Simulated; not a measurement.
# Charge state −3 of V_Ga in GaN (P6_3mc), part 2 of 2

One charge state (−3) of a vacancy in GaN (P6_3mc), run in a cell of 72 host atoms with 1 Ga taken out.

Plane-wave PAW DFT, r2SCAN and HSE06; relaxation and single points of a defect supercell at fixed charge in a uniform background.

So far. Step 3 (Single point): Under r2SCAN at the first k-point of a 2×2×2 shifted mesh, the highest filled state is spread over 5 of 71 atoms, and the lowest empty one, 2.85 eV above it, is spread over 66 of 71 atoms.

### Step 4. Relaxing the atoms, HSE06

Level of this step: plane-wave PAW DFT, HSE06; relaxation of all atoms of a supercell at fixed charge in a uniform background; PAW set soft_1.

A change of functional changes the forces, most of all where a carrier localises, so the structure is relaxed again under HSE06.

The sampling is now one point at (¼, ¼, ¼).

The input, qm3.hrelax/input.yaml:

```yaml
crystal:
  checkpoint: "../qm3.relax.run"
  host: checkpoint
total_charge: -3
basis:
  ecutwfc: 420
  xc_grid: 2
hamiltonian:
  xc: hse06
  pseudopotentials: { kind: paw, paw: { folder: soft_1 } }
kpoints:
  mp_grid: { grid: [1, 1, 1], shift: [0.25, 0.25, 0.25] }
scf:
  occupations: { method: fixed }
  max_iter: 80
output:
  forces: true
  charged_corrections:
    epsilon: [5.83, 5.83, 6.02]
    static_epsilon: [10.1, 10.1, 11.19]
    defect_position: [0.444444, 0.555556, 0.499553]
relax:
  f_tol: 0.03
  max_steps: 40
  escape_saddle: false
checkpoint:
  write: "../qm3.hrelax.run"
  compress: false
  write_wavefunctions: true
  write_every: 100000
```

On the command line:

```console
dft run input.yaml --threads 32 --pin off --max-ram 84787MiB --backend cuda --events-out ev --progress --plain --runs-dir out --max-vram 78GiB
```

Numbers of over 12 decimals in the logs are rounded to 6 here.

Output:

```text
[...]
Warning: kpoints.mp_grid.shift: disabling space-group detection — at a shift other than 0 and half a step a hybrid functional's run that is held to the crystal's symmetry can end above its lowest state, and by default nothing tells of it, so the full k-mesh [...]
[...]
exact exchange: scf.exx.singularity resolves to wigner_seitz, which cuts the screened interaction at the faces of the exchange supercell's Wigner-Seitz cell, so that each pair interacts once, at the shortest of its separations (the periodic images that this [...]
[...]
davidson cushion auto → on  (no smearing: the cushion is to keep the highest requested band from converging to the state above it; pin scf.eigensolver.cushion to override)
[...]
Crystal: 71 atoms, lattice volume = 818.845 Å³
Basis set: ecut = 420 eV, 15995 PW (Γ), exchange–correlation on 128×128×144 points (8 copies of the dense FFT grid, shifted against one another)
[...]
Free energy (F): -146243.513951 eV
[...]
Internal energy: -146243.513951 eV  (E = F + TS)
E sigma→0 (E₀):  -146243.513951 eV
Fermi energy:    9.522715 eV
[...]
--- Forces (eV/Å), atoms counted from 1 ---
  atom   1  Ga    -0.00079383     0.00072543    -0.00738471
  atom   2  Ga    -0.00001137     0.00117840    -0.00634955
  [... 4 atoms left out ...]
  [... 65 more lines of this table ...]
  max |Σ_I F_I| component: 1.78e-3 eV/Å
[...]
--- Band table (eV) ---
[...]
guard bands above this table: 36 of the run's 390 bands. The solve was not asked for them (output.publish_guard_bands: true or output.eigenvalues: true publishes all)
--- Relaxed structure (3 steps of the walk, 3 accepted, 0 SCFs on fresh bases) ---
  F+E_penalty+E_count = -146243.51395123 eV   max|allowed force component| = 1.810e-2 eV/Å
  atoms:
    - { symbol: Ga, position: [0.223632, 0.111630, 0.250563] }
    - { symbol: Ga, position: [0.116369, 0.229179, 0.497813] }
    [... 4 atoms left out ...]
  [... 65 more lines of this table ...]
```

Run time: 16 s. Hardware: 1 × NVIDIA GB200 with 32 threads of Arm Neoverse V2, shared host; peak memory 2.4 GiB.

The steps of the relaxation:

| step | energy less that of the first step (eV) | largest force component (eV/Å) |
| --- | --- | --- |
| 1 | 0.0000 | 0.0946 |
| 2 | -0.0026 | 0.0303 |
| 3 | -0.0030 | 0.0181 |

The atoms that moved most (Å):

| atom | dx | dy | dz | length |
| --- | --- | --- | --- | --- |
| N39 | 0.001 | 0.000 | 0.022 | 0.022 |
| N11 | -0.009 | -0.007 | -0.006 | 0.013 |
| N42 | 0.000 | 0.010 | -0.005 | 0.011 |
| N34 | 0.007 | -0.004 | -0.006 | 0.010 |
| Ga36 | 0.003 | -0.001 | 0.005 | 0.006 |
| Ga44 | 0.001 | 0.004 | 0.004 | 0.005 |

The largest force component ends at 0.0181 eV/Å, within the tolerance of 0.03 eV/Å. The energy fell by 0.00 eV.

Neighbours of the ideal centre at the end:

| atom | distance (Å) |
| --- | --- |
| N11 | 2.089 |
| N34 | 2.089 |
| N42 | 2.094 |
| N39 | 2.148 |
| Ga9 | 3.117 |
| Ga40 | 3.120 |
| Ga13 | 3.123 |
| Ga10 | 3.125 |
| Ga2 | 3.125 |
| Ga44 | 3.125 |
| Ga41 | 3.127 |
| Ga33 | 3.130 |
| Ga65 | 3.131 |
| Ga26 | 3.132 |
| Ga36 | 3.133 |
| Ga57 | 3.135 |

### Step 5. Single point on the relaxed structure

This run also reports how far each state near the gap is spread.

The input, qm3.hyb/input.yaml:

```yaml
crystal:
  checkpoint: "../qm3.hrelax.run"
  host: checkpoint
total_charge: -3
basis:
  ecutwfc: 420
  xc_grid: 2
hamiltonian:
  xc: hse06
  pseudopotentials: { kind: paw, paw: { folder: soft_1 } }
kpoints:
  mp_grid: { grid: [1, 1, 1], shift: [0.25, 0.25, 0.25] }
scf:
  occupations: { method: fermi_dirac, width: 0.01 }
  max_iter: 80
output:
  forces: true
  charged_corrections:
    epsilon: [5.83, 5.83, 6.02]
    static_epsilon: [10.1, 10.1, 11.19]
    defect_position: [0.444444, 0.555556, 0.499553]
  eigenvalues: true
  eigenstates: { localisation: true }
checkpoint:
  read: "../qm3.hrelax.run"
  write: "../qm3.hyb.run"
  compress: false
  write_wavefunctions: false
  write_every: 100000
```

Output:

```text
[...]
Warning: checkpoint.read: where the exact-exchange loop starts from the saved orbitals it accepts no state on its first cycle, because this run fills its levels by another recipe than the state's run did (scf.occupations, or the total moment that [...]
[...]
GPU FFT provider: cuFFT
GPU libraries: cuBLAS 13.8.1, cuFFT 12.4.0, cuSOLVER 12.3.2
[...]
Crystal: 71 atoms, lattice volume = 818.845 Å³
Basis set: ecut = 420 eV, 15995 PW (Γ), exchange–correlation on 128×128×144 points (8 copies of the dense FFT grid, shifted against one another)
Bands: 390, of which v1, the nominal top of the filled ones, is band 319 counted from 1 (318 counted from 0)
Symmetry: 1 space group operations
k-points: 1
[...]
Stability of the state it starts from, as read at its close in the unpolarized treatment: not read, because the functional holds exact exchange (a hybrid, or Hartree-Fock), whose exchange loop this test does not read (fock_operator)
[...]
Frozen-core exchange: fock
[...]
SCF iter   9: F=-146243.513951 eV  HF=-146243.513951 eV  |Δ(HF+E_count)|=   6.69e-7  Δρ=2.98e-6  dr2=2.49e-8  Hψ=1372
SCF 1 converged in 9 iterations: F = -146243.513951 eV  dr2 = 2.49e-8
  Residual-converged pass: ⟨swp⟩=2.0  Hψ=391  notcnv=0  max |occ|·‖R‖ = 6.5e-6 eV (tolerance 6.7e-6 eV)  dr2=2.49e-8  dr2_onsite=2.12e-9  max |Δocc| = 0.0e0
[...]
hybrid outer 1: dexx = +2.726e-9 eV, tail = 5.71e-8 eV
[...]
SCF 2 converged in 4 iterations: F = -146243.513951 eV  dr2 = 1.03e-10
[...]
Free energy (F): -146243.513951 eV
[...]
Internal energy: -146243.513951 eV  (E = F + TS)
E sigma→0 (E₀):  -146243.513951 eV
Fermi energy:    11.409997 eV
[...]
--- Forces (eV/Å), atoms counted from 1 ---
  atom   1  Ga    -0.00085517     0.00080069    -0.00738645
  atom   2  Ga    -0.00007051     0.00109589    -0.00659197
  [... 4 atoms left out ...]
  [... 65 more lines of this table ...]
  max |Σ_I F_I| component: 2.82e-5 eV/Å
[...]
--- Band table (eV) ---
[...]
```

It took 6.5 s on 1 × NVIDIA GB200 with 32 threads; peak memory 2.4 GiB; 36 s of CPU time.

Under HSE06 at one point at (¼, ¼, ¼), the highest filled state is spread over 5 of 71 atoms, and the lowest empty one, 3.77 eV above it, is spread over 66 of 71 atoms.

From the caveats of place-levels on the HSE06 run of this state at one point at (¼, ¼, ¼), each cut to its opening words:

- charge −3: how wide its charge is, is not read beside other atoms or cores, and a band state would take no correction
- charge −3: its alignment with the host at atomic sites is doubtful: the mean over the far sites moves by +0.1304 eV from their farther parts to their nearer, more than [...]

### Step 6. Summary of results

| Property | Result |
| --- | --- |
| charge | −3 |
| total moment | none, the run has no spin polarisation |
| energy gained in the first finished relaxation of this state as set up | 3.88 eV, from the randomly displaced start |
| largest displacement from the ideal sites (HSE06) | 0.19 Å, counted against the far atoms |
| atoms nearest to the centre (HSE06) | N 2.09, N 2.09, N 2.09, N 2.15, Ga 3.12, Ga 3.12, Ga 3.12, Ga 3.12, Ga 3.13, Ga 3.13, Ga 3.13, Ga 3.13, Ga 3.13, Ga 3.13 Å |
| correction by place-levels, image charge and alignment (HSE06) | 2.80 eV |
| highest filled state at the first k-point (r2SCAN, 2×2×2 shifted mesh) | spread over 5 of 71 atoms |
| lowest empty state at the first k-point (r2SCAN, 2×2×2 shifted mesh) | 2.85 eV above it, spread over 66 of 71 atoms |
| highest filled state at the first k-point (HSE06, one point at (¼, ¼, ¼)) | spread over 5 of 71 atoms |
| lowest empty state at the first k-point (HSE06, one point at (¼, ¼, ¼)) | 3.77 eV above it, spread over 66 of 71 atoms |

At charge −3 the cell relaxes by 3.88 eV from its start (a figure that depends in part on that start) in its first finished relaxation; after the last one (HSE06) atoms stand up to 0.19 Å from the ideal sites; at the first k-point (r2SCAN, 2×2×2 shifted mesh) the highest filled state is spread over 5 of 71 atoms and the lowest empty one lies 2.85 eV above it. place-levels (HSE06) holds charge −3 at 0 μB, and puts (−2/−3) at 2.39 eV above the valence top, with a gap of 3.20 eV. The energy fell by 3.877 eV from the randomly displaced start; against the sites as typed, N39 ends farthest off, by 0.17 Å, once the mean shift is taken out. Under HSE06, first to last step the energy falls by 0.003 eV; the largest move, 0.022 Å, is that of N39. Keep in mind (HSE06 results): one k-point off the zone centre stands for the whole zone.

[Logs are printed without paths, hosts, clocks, repeated set-up lines and the standing remarks that a program may print on its own settings, such as how far it seeks lower states.]

[Hosts, paths, dates, database ids (printed as entryN), source tags and the programs' standing remarks are cut or masked in the printed files.]

[A defect's name tells the site on which it was built; relaxed atoms can leave that site.]

[For some hosts the program warned that the k-mesh of the response run may be too coarse for force constants and the static dielectric constant; such warnings are not shown here.]
